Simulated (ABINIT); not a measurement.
Two runs on In2S3 (R-3c).

It takes space group R-3c (No. 167, trigonal). Conventional cell: a = 6.561 Å, b = 6.561 Å, c = 17.570 Å, α = 90.00°, β = 90.00°, γ = 120.00°. Nearest to In lie 6 S at 2.51 to 2.75 Å. Nearest to S lie 4 In at 2.51 to 2.75 Å. Farther neighbours and most contacts between anions are not listed.

```xyz
10
Lattice="3.2805 1.8940 5.8567 -3.2805 1.8940 5.8567 0.0000 -3.7880 5.8567" Properties=species:S:1:pos:R:3 pbc="T T T"
In    0.0000    0.0000    6.2374
In    0.0000    0.0000    2.5477
In    0.0000    0.0000   11.3327
In    0.0000    0.0000   15.0224
S    -1.2466    1.8940   10.2492
S    -1.0170   -2.0266   10.2492
S     2.2635    0.1326   10.2492
S     1.2466   -1.8940    7.3208
S     1.0170    2.0266    7.3208
S    -2.2635   -0.1326    7.3208
```

The cell and positions come from the Crystallography Open Database and are kept as given unless a step says otherwise.

The first (ABINIT, G0W0 on PBEsol, norm-conserving files, 2×2×2 mesh, 115 bands, screening to 37.6 eV, Godby-Needs plasmon pole) moved the gap on the mesh from 0.62 eV to 1.67 eV.

Q: What gap does the second give (ABINIT, G0W0 on PBEsol, norm-conserving files, 2×2×2 mesh, 195 bands, screening to 67.5 eV, Godby-Needs plasmon pole)?

1.62 eV, that is −0.04 eV from the first. More bands and a higher cutoff deepen the correlation part, unequally for the two edges.

A denser mesh or path gives a starting gap of 0.47 eV: the GW mesh misses a band edge, so its gaps are not the fundamental one.

The 2×2×2 mesh is coarse for this cell, which bears on the long-range parts of exchange and screening.

Measured cost of this study's runs, whether or not they are used above (ABINIT, PBEsol, In2S3, 10 atoms, cutoff 33 Ha), all on 4 MPI ranks of Arm Neoverse V2, shared host:

| run | k-mesh | bands | screening cutoff | frequencies | wall time |
| --- | --- | --- | --- | --- | --- |
| SCF | 4×4×4 | – | – | – | 3.9 min |
| states at fixed density | 2×2×2 | 557 | – | – | 9.4 min |
| screening | 2×2×2 | 115 | 1.4 Ha | plasmon pole | 80 s |
| G0W0 self-energy | 2×2×2 | 115 | 1.4 Ha | plasmon pole | 14 s |
| screening | 2×2×2 | 195 | 2.5 Ha | plasmon pole | 3.3 min |
| G0W0 self-energy | 2×2×2 | 195 | 2.5 Ha | plasmon pole | 27 s |

Each time is that of one step. Some steps read the files of earlier runs, which need not all be listed here.

[Paths, hosts, dates, memory and timing lines, banners, echoed tables and standing remarks are left out of the program output.]

[Logs are printed without paths, hosts, clocks, repeated set-up lines and the standing remarks that a program may print on its own settings, such as how far it seeks lower states.]

[Runs of the session that timed out or met a known fault of the program may be left out.]

[Hosts, paths, dates, database ids (printed as entryN), source tags and the programs' standing remarks are cut or masked in the printed files.]

[G0W0 gaps are taken among the corrected bands and points alone; a level outside them can change the order at an edge.]

[Where the unnamed code stands beside ABINIT at settings called matched, ABINIT's density can come from a denser mesh and the files from another edition; pairs whose starting gaps differed by over 0.03 eV were left out, so agreement reads better than it is.]
